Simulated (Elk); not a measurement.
## Magnetic state of NiS from several starts

Aim: find out whether NiS carries moments, and which collinear order costs least.

Calculated with Elk 11.2.3 (patched build); PBE with U = 6.00 eV on Ni d; all-electron APW+lo, Dirac cores, scalar-relativistic bands.

The database entry behind the starting cell differs from later determinations by our own check (about 0.4 % short), so it need not match the best structure at ambient conditions.

## Step 1: The structure

Symmetry: P6_3/mmc, No. 194, hexagonal system. Conventional cell: a = 3.425 Å, b = 3.425 Å, c = 5.340 Å, α = 90.00°, β = 90.00°, γ = 120.00°. Nearest to Ni lie 6 S at 2.39 Å and 2 Ni at 2.67 Å. Nearest to S lie 6 Ni at 2.39 Å. Farther neighbours and most contacts between anions are not listed.

## Step 2: Run 1 (ferro ++)

The parallel start comes first: it fits the smallest cell, keeps the most symmetry and shows whether parallel moments form. A Hubbard U of customary size acts on the open shell; it was not fitted to this crystal.

Moments are seeded by fields in the spheres (the last three columns under atoms), set against the wanted direction and reduced each loop.

Contents of elk.in:

```
tasks
  0

xctype
  20

rgkmax
  7.0

nempty
  8

swidth
  0.001837

reducebf
  0.6

epsengy
  1e-05

maxscl
  100

lmaxi
  3

lmaxo
  10

lmaxapw
  10

spinpol
  .true.

sppath
  './'

avec
  6.47231197684 0.00000000000 0.00000000000
  -3.23615598842 5.60518659324 0.00000000000
  0.00000000000 0.00000000000 10.09113750550

atoms
  2
  'Ni.in'
  2
  0.0000000000 0.0000000000 0.0000000000   0.000000 0.000000 -0.200000
  0.0000000000 0.0000000000 0.5000000000   0.000000 0.000000 -0.200000
  'S.in'
  2
  0.3333333333 0.6666666667 0.2500000000   0.000000 0.000000 0.000000
  0.6666666667 0.3333333333 0.7500000000   0.000000 0.000000 0.000000

ngridk
  8 8 4

dft+u
  1 1
  1 2 0.220496 0.000000
```

The run is started by

```bash
> OMP_NUM_THREADS=4 elk
```

Numbers of over 12 decimals in the logs are rounded to 6 here.

Output:

```text
Warning(init1): few empty states an atom for a second variation :    8.000000000
 they are its basis, with spin, DFT+U, afieldc (12 by default), in Hartree-Fock and RDMFT; 30 and more for pressures
Warning(gndstate): core states of species 1 leak from the muffin-tin :   0.4092954275E-03
Warning(gndstate): core states of species 2 leak from the muffin-tin :   0.1120750664E-03

--- INFO.OUT ---
┌─────────────────────────┐
│ Elk code version 11.2.3 │
└─────────────────────────┘

All units are atomic (Hartree, Bohr, etc.)

┌─────────────────────────────────────────────────┐
│ Ground-state run starting from atomic densities │
└─────────────────────────────────────────────────┘

Lattice vectors :
   6.472311977       0.000000000       0.000000000
  -3.236155988       5.605186593       0.000000000
   0.000000000       0.000000000       10.09113751

Reciprocal lattice vectors :
  0.9707791172      0.5604795846      -0.000000000
   0.000000000       1.120959169       0.000000000
   0.000000000      -0.000000000      0.6226439094

Unit cell volume      :    366.0914967
Brillouin zone volume :   0.6775634389

Muffin-tin inner radius fraction :   0.1000000000E-01

Nuclei treated as point charges

Species : 1 (Ni)
 parameters loaded from : Ni.in
 name : nickel
 nuclear charge    :   -28.00000000
 electronic charge :    28.00000000
 atomic mass :    106991.5231
 muffin-tin radius :    2.326259327
 number of radial points in muffin-tin :    993
 inner part over the whole radius :   0.9879157420E-02
 number on inner part of muffin-tin    :    700
 approximate nuclear radius :   0.7325707712E-04
 number of mesh points to nuclear radius :    335
 atomic positions (lattice), magnetic fields (Cartesian) :
  1 :   0.00000000  0.00000000  0.00000000    0.00000000  0.00000000 -0.20000000
  2 :   0.00000000  0.00000000  0.50000000    0.00000000  0.00000000 -0.20000000

Species : 2 (S)
 parameters loaded from : S.in
 name : sulphur
 nuclear charge    :   -16.00000000
 electronic charge :    16.00000000
 atomic mass :    58450.91931
 muffin-tin radius :    2.132404383
 number of radial points in muffin-tin :    793
 inner part over the whole radius :   0.9984138845E-02
 number on inner part of muffin-tin    :    554
 approximate nuclear radius :   0.6195814986E-04
 number of mesh points to nuclear radius :    251
 atomic positions (lattice), magnetic fields (Cartesian) :
  1 :   0.33333333 -0.33333333  0.25000000    0.00000000  0.00000000  0.00000000
  2 :  -0.33333333  0.33333333 -0.25000000    0.00000000  0.00000000  0.00000000

Total number of atoms per unit cell :    4
Total muffin-tin volume :    186.6932973
 ratio of muffin-tin to unit cell volume :   0.5099634900

Spin treatment :
 spin-polarised
 global magnetic field (Cartesian) :    0.000000000       0.000000000       0.000000000
 collinear magnetisation in z-direction

Number of Bravais lattice symmetries :   24
Number of crystal symmetries         :   24
Crystal has inversion symmetry
Real symmetric eigensolver will be used

k-point grid :      8     8     4
k-point offset :    0.000000000       0.000000000       0.000000000
k-point set is reduced with full crystal symmetry group
Total number of k-points :       30

Muffin-tin radius times maximum |G+k| :    7.000000000
 using average radius
Maximum |G+k| for APW functions       :    3.139954235
Maximum (1/2)|G+k|²                   :    4.929656299
Maximum |G| for potential and density :    12.00000000
Constant for pseudocharge density :    7
 order of it for each species :   14  14
 order of it for pair densities of each species (exact exchange by exxq0 0: 18) :   11   8
Radial integration step length :    1

G-vector grid sizes :     25    25    40
Number of G-vectors :    10683

Maximum angular momentum used for
 APW functions            :   10
 outer part of muffin-tin :   10
 inner part of muffin-tin :    3

Total nuclear charge    :   -88.00000000
Total core charge       :    44.00000000
Total valence charge    :    44.00000000
Total excess charge     :    0.000000000
Total electronic charge :    88.00000000

Effective Wigner radius, rₛ :   0.9977141234

Number of empty states         :     32
Total number of valence states :    110
Total number of core states    :     44

Third-order local-orbitals added for an l without core states : T
Total number of local-orbitals :     54

Exchange-correlation functional :     20     0     0
 Perdew-Burke-Ernzerhof, Phys. Rev. Lett. 77, 3865 (1996)
 gradient requirement :    1
 generalised gradient approximation (GGA)

DFT+U calculation
 fully localised limit (FLL)
 see Phys. Rev. B 52, R5467 (1995)
 species : 1 (Ni), l = 2, U =   0.22049600, J =   0.00000000

Smearing type :    3
 Fermi-Dirac
Smearing width :   0.1837000000E-02
Effective electronic temperature (K) :    580.0787206

Mixing type :    3
 Broyden mixing, J. Phys. A: Math. Gen. 17, L317 (1984)

Kohn-Sham potential initialised from atomic data

┌──────────────────────────────┐
│ Self-consistent loop started │
└──────────────────────────────┘

┌─────────────────┐
│ Loop number : 1 │
└─────────────────┘

Energies :
 Fermi                       :     0.139741
 sum of occupied eigenvalues :     -2205.2503657431
 electron kinetic            :      3896.7711348681
 core electron kinetic       :      3548.6747854341
 Coulomb                     :     -7558.5371698706
 Coulomb potential           :     -5847.0198621464
 nuclear-nuclear             :     -630.28365365016
 electron-nuclear            :     -8028.4393398482
 Hartree                     :      1100.1858236278
 Madelung                    :     -4635.0272387974
 xc potential                :     -254.87454987655
 xc effective B-field        :    -0.53011402525470E-01
 external B-field            :      0.000000
 exchange                    :     -175.09837345165
 correlation                 :     -3.974142
 DFT+U                       :      1.626892
 electron entropic           :    -0.11700923026078E-02
 total energy                :     -3839.2128278824
 (external B-field energy excluded from total)

Density of states at Fermi energy :    109.2011629
 (states/Hartree/unit cell)

Estimated indirect band gap :   0.1636391085E-03
 from k-point 27 to k-point 28
Estimated direct band gap   :   0.1446821376E-02
 at k-point 20

Charges :
 core                        :    44.00000000
 valence                     :    44.00000000
 interstitial                :    4.971054789
 muffin-tins (core leakage)
  species : 1 (Ni)
   atom 1                    :    27.33369987     (  0.4012427049E-03)
   atom 2                    :    27.33369987     (  0.4012427049E-03)
  species : 2 (S)
[...]
total calculated charge     :    87.99897679
 total charge                :    88.00000000
 error                       :   0.1023206951E-02

Moments :
 interstitial                :  -0.5056243330E-02
 muffin-tins
  species : 1 (Ni)
   atom 1                    :    1.007316448
   atom 2                    :    1.007316448
  species : 2 (S)
   atom 1                    :   0.1198572149
   atom 2                    :   0.1198572149
 total in muffin-tins        :    2.254347325
 total moment                :    2.249291082

┌─────────────────┐
│ Loop number : 2 │
└─────────────────┘

Energies :
 Fermi                       :     0.119437
 sum of occupied eigenvalues :     -2206.4530356245
 electron kinetic            :      3899.1995384143
 core electron kinetic       :      3547.8693242598
 Coulomb                     :     -7563.0405131530
 Coulomb potential           :     -5840.9270837335
 nuclear-nuclear             :     -630.28365365016
 electron-nuclear            :     -8043.5803157407
 Hartree                     :      1110.8234562379
 Madelung                    :     -4642.5769712863
 xc potential                :     -264.60523223056
 xc effective B-field        :    -0.54624114510925E-01
 external B-field            :      0.000000
 exchange                    :     -175.65001652462
 correlation                 :     -3.977707
 DFT+U                       :      1.732953
 electron entropic           :    -0.11058008956582E-02
 total energy                :     -3841.7368503950
 (external B-field energy excluded from total)

Density of states at Fermi energy :    109.3955489
 (states/Hartree/unit cell)

Estimated indirect band gap :   0.8613100747E-04
 from k-point 7 to k-point 28
Estimated direct band gap   :   0.1409849018E-02
 at k-point 28

Charges :
 core                        :    44.00000000
 valence                     :    44.00000000
 interstitial                :    4.770142974
 muffin-tins (core leakage)
  species : 1 (Ni)
   atom 1                    :    27.56053201     (  0.4020611870E-03)
   atom 2                    :    27.56053201     (  0.4020611870E-03)
  species : 2 (S)
   atom 1                    :    14.05439650     (  0.1107847738E-03)
   atom 2                    :    14.05439650     (  0.1107847738E-03)
 total in muffin-tins        :    83.22985703
 total calculated charge     :    87.99897471
 total charge                :    88.00000000
 error                       :   0.1025286211E-02

Moments :
 interstitial                :   0.3484821984E-01
 muffin-tins
  species : 1 (Ni)
   atom 1                    :   0.9432369135
   atom 2                    :   0.9432369135
  species : 2 (S)
   atom 1                    :   0.1206220186
   atom 2                    :   0.1206220186
 total in muffin-tins        :    2.127717864
 total moment                :    2.162566084

RMS change in Kohn-Sham potential (target) :    3.394393765     (  0.1000000000E-05)
Absolute change in total energy (target)   :    2.524022513     (  0.1000000000E-04)

[... loops 3 to 26 left out ...]

┌──────────────────┐
│ Loop number : 27 │
└──────────────────┘

Energies :
 Fermi                       :     0.294674
 sum of occupied eigenvalues :     -2192.9286396555
 electron kinetic            :      3891.3576118827
 core electron kinetic       :      3548.1488544554
 Coulomb                     :     -7554.1703908671
 Coulomb potential           :     -5852.4444473750
 nuclear-nuclear             :     -630.28365365016
 electron-nuclear            :     -8014.1424933603
 Hartree                     :      1090.2557561434
 Madelung                    :     -4627.9481671796
 xc potential                :     -231.65421142452
 xc effective B-field        :    -0.187593
 external B-field            :      0.000000
 exchange                    :     -174.75714246421
 correlation                 :     -3.955261
 DFT+U                       :      1.657193
 electron entropic           :    -0.35182525780848E-04
 total energy                :     -3839.8680241584
 (external B-field energy excluded from total)

Density of states at Fermi energy :    2.194041361
 (states/Hartree/unit cell)

Estimated indirect band gap :   0.1026478284E-01
 from k-point 5 to k-point 1
Estimated direct band gap   :   0.1595737491E-01
 at k-point 2

Charges :
 core                        :    44.00000000
 valence                     :    44.00000000
 interstitial                :    5.062542202
 muffin-tins (core leakage)
  species : 1 (Ni)
   atom 1                    :    26.98884566     (  0.4092954491E-03)
   atom 2                    :    26.98884566     (  0.4092954491E-03)
  species : 2 (S)
   atom 1                    :    14.47988324     (  0.1120750568E-03)
   atom 2                    :    14.47988324     (  0.1120750568E-03)
 total in muffin-tins        :    82.93745780
 total calculated charge     :    87.99896055
 total charge                :    88.00000000
 error                       :   0.1039454628E-02

Moments :
 interstitial                :   0.1887765965
 muffin-tins
  species : 1 (Ni)
   atom 1                    :    1.630736101
   atom 2                    :    1.630736101
  species : 2 (S)
   atom 1                    :   0.2727877742
   atom 2                    :   0.2727877742
 total in muffin-tins        :    3.807047751
 total moment                :    3.995824348

RMS change in Kohn-Sham potential (target) :   0.7736717489E-06 (  0.1000000000E-05)
Absolute change in total energy (target)   :   0.7880130397E-05 (  0.1000000000E-04)

Convergence targets achieved

┌──────────────────┐
│ Loop number : 28 │
└──────────────────┘

Energies :
 Fermi                       :     0.294674
 sum of occupied eigenvalues :     -2192.9286414585
 electron kinetic            :      3891.3576239473
 core electron kinetic       :      3548.1488580796
 Coulomb                     :     -7554.1704010997
 Coulomb potential           :     -5852.4444481259
 nuclear-nuclear             :     -630.28365365016
 electron-nuclear            :     -8014.1425131034
 Hartree                     :      1090.2557656539
 Madelung                    :     -4627.9481770368
 xc potential                :     -231.65422435407
 xc effective B-field        :    -0.187593
 external B-field            :      0.000000
 exchange                    :     -174.75714313763
 correlation                 :     -3.955261
 DFT+U                       :      1.657193
 electron entropic           :    -0.35186476056224E-04
 total energy                :     -3839.8680229537
 (external B-field energy excluded from total)

Density of states at Fermi energy :    2.194373529
 (states/Hartree/unit cell)

Estimated indirect band gap :   0.1026395281E-01
 from k-point 5 to k-point 1
Estimated direct band gap   :   0.1595730700E-01
 at k-point 2

Charges :
 core                        :    44.00000000
 valence                     :    44.00000000
 interstitial                :    5.062542320
 muffin-tins (core leakage)
  species : 1 (Ni)
   atom 1                    :    26.98884551     (  0.4092954275E-03)
   atom 2                    :    26.98884551     (  0.4092954275E-03)
  species : 2 (S)
   atom 1                    :    14.47988333     (  0.1120750664E-03)
   atom 2                    :    14.47988333     (  0.1120750664E-03)
 total in muffin-tins        :    82.93745768
 total calculated charge     :    87.99896055
 total charge                :    88.00000000
 error                       :   0.1039454611E-02

Moments :
 interstitial                :   0.1887756205
 muffin-tins
  species : 1 (Ni)
   atom 1                    :    1.630736010
   atom 2                    :    1.630736010
  species : 2 (S)
   atom 1                    :   0.2727880210
   atom 2                    :   0.2727880210
 total in muffin-tins        :    3.807048062
 total moment                :    3.995823683

┌──────────────────────────────┐
│ Self-consistent loop stopped │
└──────────────────────────────┘

Warning : core states of species 1 leak from the muffin-tin :   0.4092954275E-03

Warning : core states of species 2 leak from the muffin-tin :   0.1120750664E-03

Wrote STATE.OUT
```

The job ended after 6.7 min (4 threads of Arm Neoverse V2, shared host; peak memory 0.53 GiB).

Spin moment in the muffin-tin sphere by atom:

```csv
atom,spin moment in the muffin-tin sphere (μB)
Ni1,1.63
Ni2,1.63
S3,0.27
S4,0.27
```

Read from the output:

| Property | Result |
| --- | --- |
| density of states at the Fermi level | 0.08064 states/eV/cell |
| moment between the spheres | 0.1888 μB |
| magnetization | 3.996 μB |
| final state | ferromagnetic |

After 28 cycles the largest moment stands at 1.63 μB.

[end of part 1 of 2]

[Logs and program files are shortened in this print: banners, set-up blocks, solver, clock and traceback lines can be left out without a mark of their own.]

[Logs are printed without paths, hosts, clocks, repeated set-up lines and the standing remarks that a program may print on its own settings, such as how far it seeks lower states.]

[Hosts, paths, dates, database ids (printed as entryN), source tags and the programs' standing remarks are cut or masked in the printed files.]

[Where a cell is said to come from a database of computed structures, the database is the Materials Project.]
